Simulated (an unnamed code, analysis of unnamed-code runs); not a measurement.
# O_Br in monolayer CdBr2: energy, spin and levels

We look for the structure, spin, formation energy and gap states of neutral O_Br in monolayer CdBr2. Model: a cell of 27 host atoms with 1 Br taken out and 1 O put in.

Program: the unnamed code. Level of theory: plane-wave PAW DFT, PBE; supercells relaxed in a periodic cell with vacuum, the primitive cell and the final single points with the Coulomb interaction cut along the normal. Results are calculated unless marked as measured.

The database entry behind the starting cell has ideal inner coordinates that were not refined, so it need not match the best structure at ambient conditions.

## (1) The structure

The cell holds 27 atoms: 9 Cd, 17 Br and 1 O. Cell: a = 12.183 Å, b = 12.183 Å, c = 33.000 Å, α = 90.0°, β = 90.0°, γ = 120.0°. It derives from CdBr2 (CdBr2 monolayer (from R-3m)), repeated 3×3×1. Vacuum lies along c. Nearest the centre at fractional (0.444, 0.556, 0.548): O15 at 0.00 Å, Cd4 at 2.82 Å, Cd16 at 2.82 Å, Cd13 at 2.82 Å, Br17 at 3.92 Å, Br14 at 3.92 Å, Br26 at 3.92 Å, Br6 at 4.06 Å.

Structure file:

```xyz
27
Lattice="12.1830 0.0000 0.0000 -6.0915 10.5508 0.0000 0.0000 0.0000 33.0000" Properties=species:S:1:pos:R:3
Cd    2.0305    1.1723   16.5000
Br    0.0000    0.0000   14.9321
Br    0.0000    2.3446   18.0679
Cd    0.0000    4.6892   16.5000
Br   -2.0305    3.5169   14.9321
Br   -2.0305    5.8616   18.0679
Cd   -2.0305    8.2062   16.5000
Br   -4.0610    7.0339   14.9321
Br   -4.0610    9.3785   18.0679
Cd    6.0915    1.1723   16.5000
Br    4.0610    0.0000   14.9321
Br    4.0610    2.3446   18.0679
Cd    4.0610    4.6892   16.5000
Br    2.0305    3.5169   14.9321
O     2.0305    5.8616   18.0679
Cd    2.0305    8.2062   16.5000
Br    0.0000    7.0339   14.9321
Br    0.0000    9.3785   18.0679
Cd   10.1525    1.1723   16.5000
Br    8.1220    0.0000   14.9321
Br    8.1220    2.3446   18.0679
Cd    8.1220    4.6892   16.5000
Br    6.0915    3.5169   14.9321
Br    6.0915    5.8616   18.0679
Cd    6.0915    8.2062   16.5000
Br    4.0610    7.0339   14.9321
Br    4.0610    9.3785   18.0679
```

The cell's shortest repeat is 12.2 Å.

## (2) The perfect sheet

One layer is cut from the bulk crystal and relaxed, atoms and in-plane cell, with the Coulomb interaction cut along the normal so that the layer doesn't feel its images.

cell/input.yaml reads:

```yaml
crystal:
  lattice:
    - [3.95, 0.0, 0.0]
    - [-1.975, 3.4208, 0.0]
    - [0.0, 0.0, 27.111667]
  atoms:
    - { symbol: Cd, position: [0.6666667, 0.3333333, 0.5] }
    - { symbol: Br, position: [0.0, 0.0, 0.4426139] }
    - { symbol: Br, position: [0.3333333, 0.6666667, 0.5573861] }
  periodic: [true, true, false]
basis:
  ecutwfc: 420
  xc_grid: 2
hamiltonian:
  xc: pbe
kpoints:
  mp_grid: { grid: [10, 10, 1] }
scf:
  occupations: { method: fermi_dirac, width: 0.02 }
  max_iter: 80
relax:
  f_tol: 0.005
  max_steps: 60
  cell: {}
output:
  forces: true
checkpoint:
  write: "../cell.run"
  compress: false
  write_wavefunctions: false
  write_every: 100000
```

Started as:

```bash
> dft run input.yaml --threads 4 --pin off --max-ram 10362MiB --backend cpu --events-out ev --progress --plain --runs-dir out
```

Numbers of over 12 decimals in the logs are rounded to 6 here.

The program printed:

```text
[... repeated set-up lines and file paths are left out, and long positions are rounded to six places ...]
Warning: crystal.periodic: the lattice vector that does not repeat stood 0.000° off the slab's normal, 27.112 Å along it as the deck builds it. [...]
crystal.periodic: the lattice vector that does not repeat stood 0.000° off the slab's normal, 27.112 Å along it as the deck builds it. [...]
Engine: dft, aarch64-unknown-linux-gnu
Pseudopotentials: kind: paw
Pseudopotential: Cd, paw, valence charge 20, recommended cutoff 420 eV (normal), Cd.paw
Pseudopotential: Br, paw, valence charge 7, recommended cutoff 420 eV (normal), Br.paw
Functional definition: PBE
  parameter kappa = 0.804
  parameter beta = 0.066725
  exchange = pbe_x(kappa = kappa, mu = beta*pi^2/3)
  correlation = pbe_c(beta = beta)
Crystal: 3 atoms, lattice volume = 405.680 Å³
Basis set: ecut = 420 eV, 7973 PW (Γ), exchange–correlation on 54×54×432 points (8 copies of the dense FFT grid, shifted against one another)
Bands: 21, of which v1, the nominal top of the filled ones, is band 17 counted from 1 (16 counted from 0)
Symmetry: 12 space group operations
Space group: P-3m1 (ITA 164), of the structure as read, at distance tolerance 7.4e-5 Å
k-points: 14 of 100
Non-local potential: Cd, projectors of the file, l = 0: 3, l = 1: 2, l = 2: 2, l = 3: 1
Non-local potential: Br, projectors of the file, l = 0: 2, l = 1: 2, l = 2: 2
PAW form: soft (Blöchl's): semilocal exchange-correlation on the pseudo side does not see the compensation charge
PAW one-centre angular grid: Cd, 590 points (default); XC on 64 Gauss nodes
PAW one-centre angular grid: Br, 110 points (default); XC on 64 Gauss nodes
Initial density: superposition of atomic densities (neutral atoms: chi_scale 0, normalization atom), corrected by the library's trained network
Initial wavefunctions: pseudopotential atomic-orbital guess
Functional: x = pbe(κ = 0.804, μ = 0.219515), c = pbe(β = 0.066725)
SCF iter   1: F=—  HF=-13823.415177 eV  |F-HF|=—  |Δ(HF+E_count)|=         —  Δρ=3.07e-4  dr2=4.48e-4  ethr=1.77e-3  ⟨swp⟩=17.1  Hψ=2628  notcnv=0
preconditioner: auto → none  [insulator: Δε(μ)=3.427 eV  Ē_g=11.936 eV  σ=0.020 eV  W_gap=1.00  n_scr=16 (ndim 8)  ℏωp=9.4 eV  f_vac=0.773  D(μ)=0.00/eV (n_scr^D=0)  ε∞_Penn≈1.6]
SCF iter   2: F=—  HF=-13823.417432 eV  |F-HF|=—  |Δ(HF+E_count)|=   2.25e-3  Δρ=2.29e-4  dr2=2.56e-4  ethr=1.32e-6  ⟨swp⟩=4.9  Hψ=1275  notcnv=0
SCF iter   3: F=—  HF=-13823.417518 eV  |F-HF|=—  |Δ(HF+E_count)|=   8.58e-5  Δρ=8.50e-5  dr2=3.57e-5  ethr=7.53e-7  ⟨swp⟩=3.4  Hψ=558  notcnv=0
SCF iter   4: F=—  HF=-13823.417714 eV  |F-HF|=—  |Δ(HF+E_count)|=   1.96e-4  Δρ=4.06e-5  dr2=3.66e-6  ethr=1.05e-7  ⟨swp⟩=3.5  Hψ=647  notcnv=0
[...]
relax step   2: F+E_penalty+E_count = -13823.44105407 eV  Δ(F+E_penalty+E_count) = -2.332e-2 eV  max|allowed force component| = 2.929e-1 eV/Å  Δτ_max = 0.1009 Å  P = -0.017 N/m  Ω = 415.340 Å³  energy of the carried Pulay correction = -3.521e-4 eV  fix = [c, alpha, beta]  reactions: c -0.000 N/m  (6 SCF iters, dr2 threshold 3.00e-7 eV, accepted)
[...]
relax step   5: F+E_penalty+E_count = -13823.46664860 eV  Δ(F+E_penalty+E_count) = -3.161e-4 eV  max|allowed force component| = 2.197e-3 eV/Å  Δτ_max = 0.0027 Å  P = +0.019 N/m  Ω = 428.802 Å³  energy of the carried Pulay correction = -8.206e-4 eV  fix = [c, alpha, beta]  reactions: c +0.000 N/m  (5 SCF iters, dr2 threshold 3.28e-8 eV, accepted)
[...]
relax step   6: F+E_penalty+E_count = -13823.46735716 eV  Δ(F+E_penalty+E_count) = -7.086e-4 eV  max|allowed force component| = 2.262e-3 eV/Å  Δτ_max = 0.0000 Å  P = +0.014 N/m  Ω = 428.802 Å³  fix = [c, alpha, beta]  reactions: c +0.000 N/m  stress off target by 1.37e-2 N/m on what of the cell is left free  SCF on the basis re-selected at this cell (its energy is not comparable with the rows above)  (6 SCF iters)
basis re-selected at this cell: Δ(F+E_penalty+E_count) = -7.086e-4 eV, ΔP = -0.006 N/m vs the last step (what re-selecting the basis moved, of the pressure what is left beyond the Pulay correction that the steps carried, after the strain that the cell walked [...]
SCF converged after 6 iterations
Free energy (F): -13823.467357 eV
Harris-Foulkes:  -13823.467357 eV  (|F-HF|=3.09e-10)
Internal energy: -13823.467357 eV  (E = F + TS)
E sigma→0 (E₀):  -13823.467357 eV
Fermi energy:    -5.657934 eV
--- Per-component energies (eV) ---
  E_band       = -953.474197
  E_kinetic    = 769.783527
  E_local      = -49758.787179  (includes V_loc(G=0)·N_el)
  E_nonlocal   = 175.552492
  E_hartree    = 24426.220697
  E_xc         = -703.879223
  E_vxc        = -426.330395  (∫ρ·V_xc dr)
  E_paw        = -8578.368434  (= ΣΔE_a)
  E_vpaw       = -566.133765  (= ΣTr[D̂ρ^β])
  E_aug_tail   = 0.000014  (compensation charges beyond the density's cutoff)
  E_ewald      = 19846.010750
  E_smearing   = -0.000000  (= −TS)
  E_closure    = 0.000000  (closes the sum)
  Σ components = -13823.467357   (vs F -13823.467357, Δ=0.00e0)
--- Forces (eV/Å), atoms counted from 1 ---
  atom   1  Cd     0.00000000     0.00000000     0.00000000
  atom   2  Br    -0.00000000    -0.00000000     0.00226236
  atom   3  Br     0.00000000     0.00000000    -0.00226236
  max |Σ_I F_I| component: 3.70e-17 eV/Å
--- 2D stress c σ (N/m, compression-positive) ---
        0.013730       0.000000      -0.000000
        0.000000       0.013730      -0.000000
       -0.000000      -0.000000       0.000000
  P = ½ c Tr σ = 0.0137 N/m
--- Relaxed structure (5 steps of the walk, 5 accepted, 1 SCFs on fresh bases) ---
  F+E_penalty+E_count = -13823.46735716 eV   max|allowed force component| = 2.262e-3 eV/Å   (the final SCF, on the basis selected at the relaxed cell)
  cell:  # Å, volume = 428.8021 Å³
    - [4.061006, 0, 0]
    - [-2.030503, 3.516935, 0]
    - [0, 0, 30.023331]
  atoms:
    - { symbol: Cd, position: [0.666667, 0.333333, 0.451510] }
    - { symbol: Br, position: [-3.3823298050107956e-19, 0, 0.399288] }
    - { symbol: Br, position: [0.333333, 0.666667, 0.503732] }
```

Run time: 9.9 s. Hardware: 4 threads of Arm Neoverse V1, shared host; peak memory 0.72 GiB.

The in-plane vectors went from 3.950 and 3.950 Å, as in the bulk, to 4.061 and 4.061 Å; the layer is 3.14 Å thick between its outer atoms.

## (3) Does the sheet stay flat and symmetric?

The defect-free supercell is relaxed from atoms displaced by 0.08 Å at random. A buckling or a charge-density wave of the sheet itself would otherwise be counted to the defect.

pristine.relax/input.yaml reads:

```yaml
crystal:
  lattice:
    - [12.1830193959, 0.0, 0.0]
    - [-6.0915096979, 10.5508042916, 0.0]
    - [0.0, 0.0, 15.0]
  atoms:
    - { symbol: Cd, position: [0.2222222222, 0.1111111111, 0.5] }
    - { symbol: Br, position: [0.0, 0.0, 0.3954755577] }
    - { symbol: Br, position: [0.1111111111, 0.2222222222, 0.6045244423] }
    - { symbol: Cd, position: [0.2222222222, 0.4444444444, 0.5] }
[... 17 atom lines left out ...]
    - { symbol: Cd, position: [0.8888888889, 0.4444444444, 0.5] }
    - { symbol: Br, position: [0.6666666667, 0.3333333333, 0.3954755577] }
    - { symbol: Br, position: [0.7777777778, 0.5555555556, 0.6045244423] }
    - { symbol: Cd, position: [0.8888888889, 0.7777777778, 0.5] }
    - { symbol: Br, position: [0.6666666667, 0.6666666667, 0.3954755577] }
    - { symbol: Br, position: [0.7777777778, 0.8888888889, 0.6045244423] }
basis:
  ecutwfc: 420
  xc_grid: 2
hamiltonian:
  xc: pbe
kpoints:
  mp_grid: { grid: [2, 2, 1] }
scf:
  occupations: { method: fermi_dirac, width: 0.01 }
  max_iter: 80
output:
  forces: true
relax:
  f_tol: 0.015
  max_steps: 100
  random_displacement: { amplitude: 0.08, seed: 9543 }
```

The program printed:

```text
[...]
Crystal: 27 atoms, lattice volume = 1928.110 Å³
Basis set: ecut = 420 eV, 37689 PW (Γ), exchange–correlation on 180×180×216 points (8 copies of the dense FFT grid, shifted against one another)
Bands: 184, of which v1, the nominal top of the filled ones, is band 153 counted from 1 (152 counted from 0)
Symmetry: 1 space group operations
k-points: 4
[...]
SCF iter   1: F=—  HF=-124410.911036 eV  |F-HF|=—  |Δ(HF+E_count)|=         —  Δρ=4.24e-4  dr2=5.69e-3  ethr=1.77e-3  ⟨swp⟩=9.5  Hψ=3478  notcnv=0  defer=47
[...]
SCF iter   6: F=-124410.940041 eV  HF=-124410.940041 eV  |F-HF|=1.18e-8  |Δ(HF+E_count)|=   7.82e-7  Δρ=3.60e-6  dr2=2.61e-7  ethr=9.68e-10  ⟨swp⟩=3.0  Hψ=2592  notcnv=0
SCF 1 converged in 6 iterations: F = -124410.940041 eV  dr2 = 2.61e-7
[...]
- { symbol: Cd, position: [0.221761, 0.444653, 0.500912] }
    - { symbol: Br, position: [-0.000326, 0.333437, 0.396422] }
    - { symbol: Br, position: [0.110407, 0.555322, 0.605453] }
    - { symbol: Cd, position: [0.221264, 0.777489, 0.500896] }
    - { symbol: Br, position: [-0.001044, 0.666397, 0.396600] }
    - { symbol: Br, position: [0.110062, 0.888687, 0.605257] }
    - { symbol: Cd, position: [0.555000, 0.111107, 0.499616] }
    - { symbol: Br, position: [0.332075, -0.000166, 0.396183] }
    - { symbol: Br, position: [0.444206, 0.222349, 0.604756] }
    - { symbol: Cd, position: [0.554482, 0.444008, 0.499706] }
[...]
- { symbol: Cd, position: [0.554709, 0.777379, 0.499118] }
[...]
- { symbol: Cd, position: [0.888717, 0.110984, 0.500422] }
[...]
- { symbol: Cd, position: [0.887952, 0.443975, 0.501104] }
    - { symbol: Br, position: [0.666111, 0.333178, 0.395637] }
    - { symbol: Br, position: [0.776403, 0.555276, 0.604623] }
    - { symbol: Cd, position: [0.888071, 0.777966, 0.500679] }
    - { symbol: Br, position: [0.666200, 0.666419, 0.395429] }
    - { symbol: Br, position: [0.776595, 0.888875, 0.604715] }
[key lines of the parts left out:]
SCF converged after 3 iterations
Free energy (F): -124411.202673 eV
Fermi energy:    -1.073341 eV
```

Wall time 72 s (4 threads); peak memory 5.7 GiB.

A first try of the k-points missed the dense mesh's energy by 23 meV an atom, so the mesh was refined. At a 2×2×1 Γ-centred mesh the symmetric supercell lies within 1 meV an atom of the primitive cell's dense mesh.

It returns to the energy of the symmetric cell, so the symmetric sheet is kept as the host.

## (4) Band edges against the vacuum level

With the interaction cut along the normal, the potential far from the sheet is the zero of energy, so band edges and defect states of different cells share one scale, as long as a cell has no dipole along the normal.

host/input.yaml reads:

```yaml
crystal:
  lattice:
    - [4.0610064653, 0.0, 0.0]
    - [-2.0305032326, 3.5169347639, 0.0]
    - [0.0, 0.0, 33.0]
  atoms:
    - { symbol: Cd, position: [0.6666666667, 0.3333333333, 0.5] }
    - { symbol: Br, position: [0.0, 0.0, 0.4524888899] }
    - { symbol: Br, position: [0.3333333333, 0.6666666667, 0.5475111101] }
  periodic: [true, true, false]
basis:
  ecutwfc: 420
  xc_grid: 2
hamiltonian:
  xc: pbe
kpoints:
  mp_grid: { grid: [6, 6, 1] }
  band_path: { path: [VBM, CBM], npoints: 1 }
scf:
  occupations: { method: fixed }
  max_iter: 80
output:
  forces: true
  eigenvalues: true
  write_potential: true
  volumetric_format: npy
```

The program printed:

```text
[...]
Crystal: 3 atoms, lattice volume = 471.316 Å³
Basis set: ecut = 420 eV, 9171 PW (Γ), exchange–correlation on 60×60×450 points (8 copies of the dense FFT grid, shifted against one another)
Bands: 21, of which v1, the nominal top of the filled ones, is band 17 counted from 1 (16 counted from 0)
Symmetry: 12 space group operations
[...]
k-points: 7 of 36
[...]
SCF iter   1: F=—  HF=-13823.464889 eV  |F-HF|=—  |Δ(HF+E_count)|=         —  Δρ=2.50e-4  dr2=2.16e-4  ethr=1.77e-3  ⟨swp⟩=8.4  Hψ=1008  notcnv=0  defer=14
[...]
SCF iter   6: F=-13823.467045 eV  HF=-13823.467045 eV  |F-HF|=4.35e-9  |Δ(HF+E_count)|=   4.33e-7  Δρ=2.66e-6  dr2=5.07e-8  ethr=2.94e-10  ⟨swp⟩=31.6  Hψ=2094  notcnv=0
SCF 1 converged in 6 iterations: F = -13823.467045 eV  dr2 = 5.07e-8
[...]
NSCF: frozen V_eff on 7 k-points
[...]
SCF converged after 6 iterations
Free energy (F): -13823.467045 eV
[...]
Internal energy: -13823.467045 eV  (E = F + TS)
E sigma→0 (E₀):  -13823.467045 eV
Fermi energy:    -7.299537 eV
[...]
--- Forces (eV/Å), atoms counted from 1 ---
  atom   1  Cd     0.00000000    -0.00000000     0.00000000
  atom   2  Br     0.00000000     0.00000000     0.00225107
  atom   3  Br    -0.00000000    -0.00000000    -0.00225107
  max |Σ_I F_I| component: 1.85e-17 eV/Å
--- Band table (eV; the first three rows and the last of 7) ---
[...]
[... further k-points left out ...]
  ° read free of the cell's end (the report's vacuum.weakly_bound_levels)
```

It took 3.2 s on 4 threads; peak memory 0.69 GiB; 11 s of CPU time.

The column dr2 measures how far the density is from self-consistency, as an energy; F and HF (Harris–Foulkes) agree once it is small.

The band edges were searched for over the zone, on the density of this mesh. The valence top lies 7.30 eV and the conduction bottom 4.06 eV below the vacuum level: a gap of 3.24 eV.

(Part 1 of 3 ends here.)

[Logs are printed without paths, hosts, clocks, repeated set-up lines and the standing remarks that a program may print on its own settings, such as how far it seeks lower states.]

[Hosts, paths, dates, database ids (printed as entryN), source tags and the programs' standing remarks are cut or masked in the printed files.]

[Maps of the electrostatic potential energy from the unnamed code leave out the sawtooth potential of an applied field or a dipole correction, so their vacuum need not be flat.]
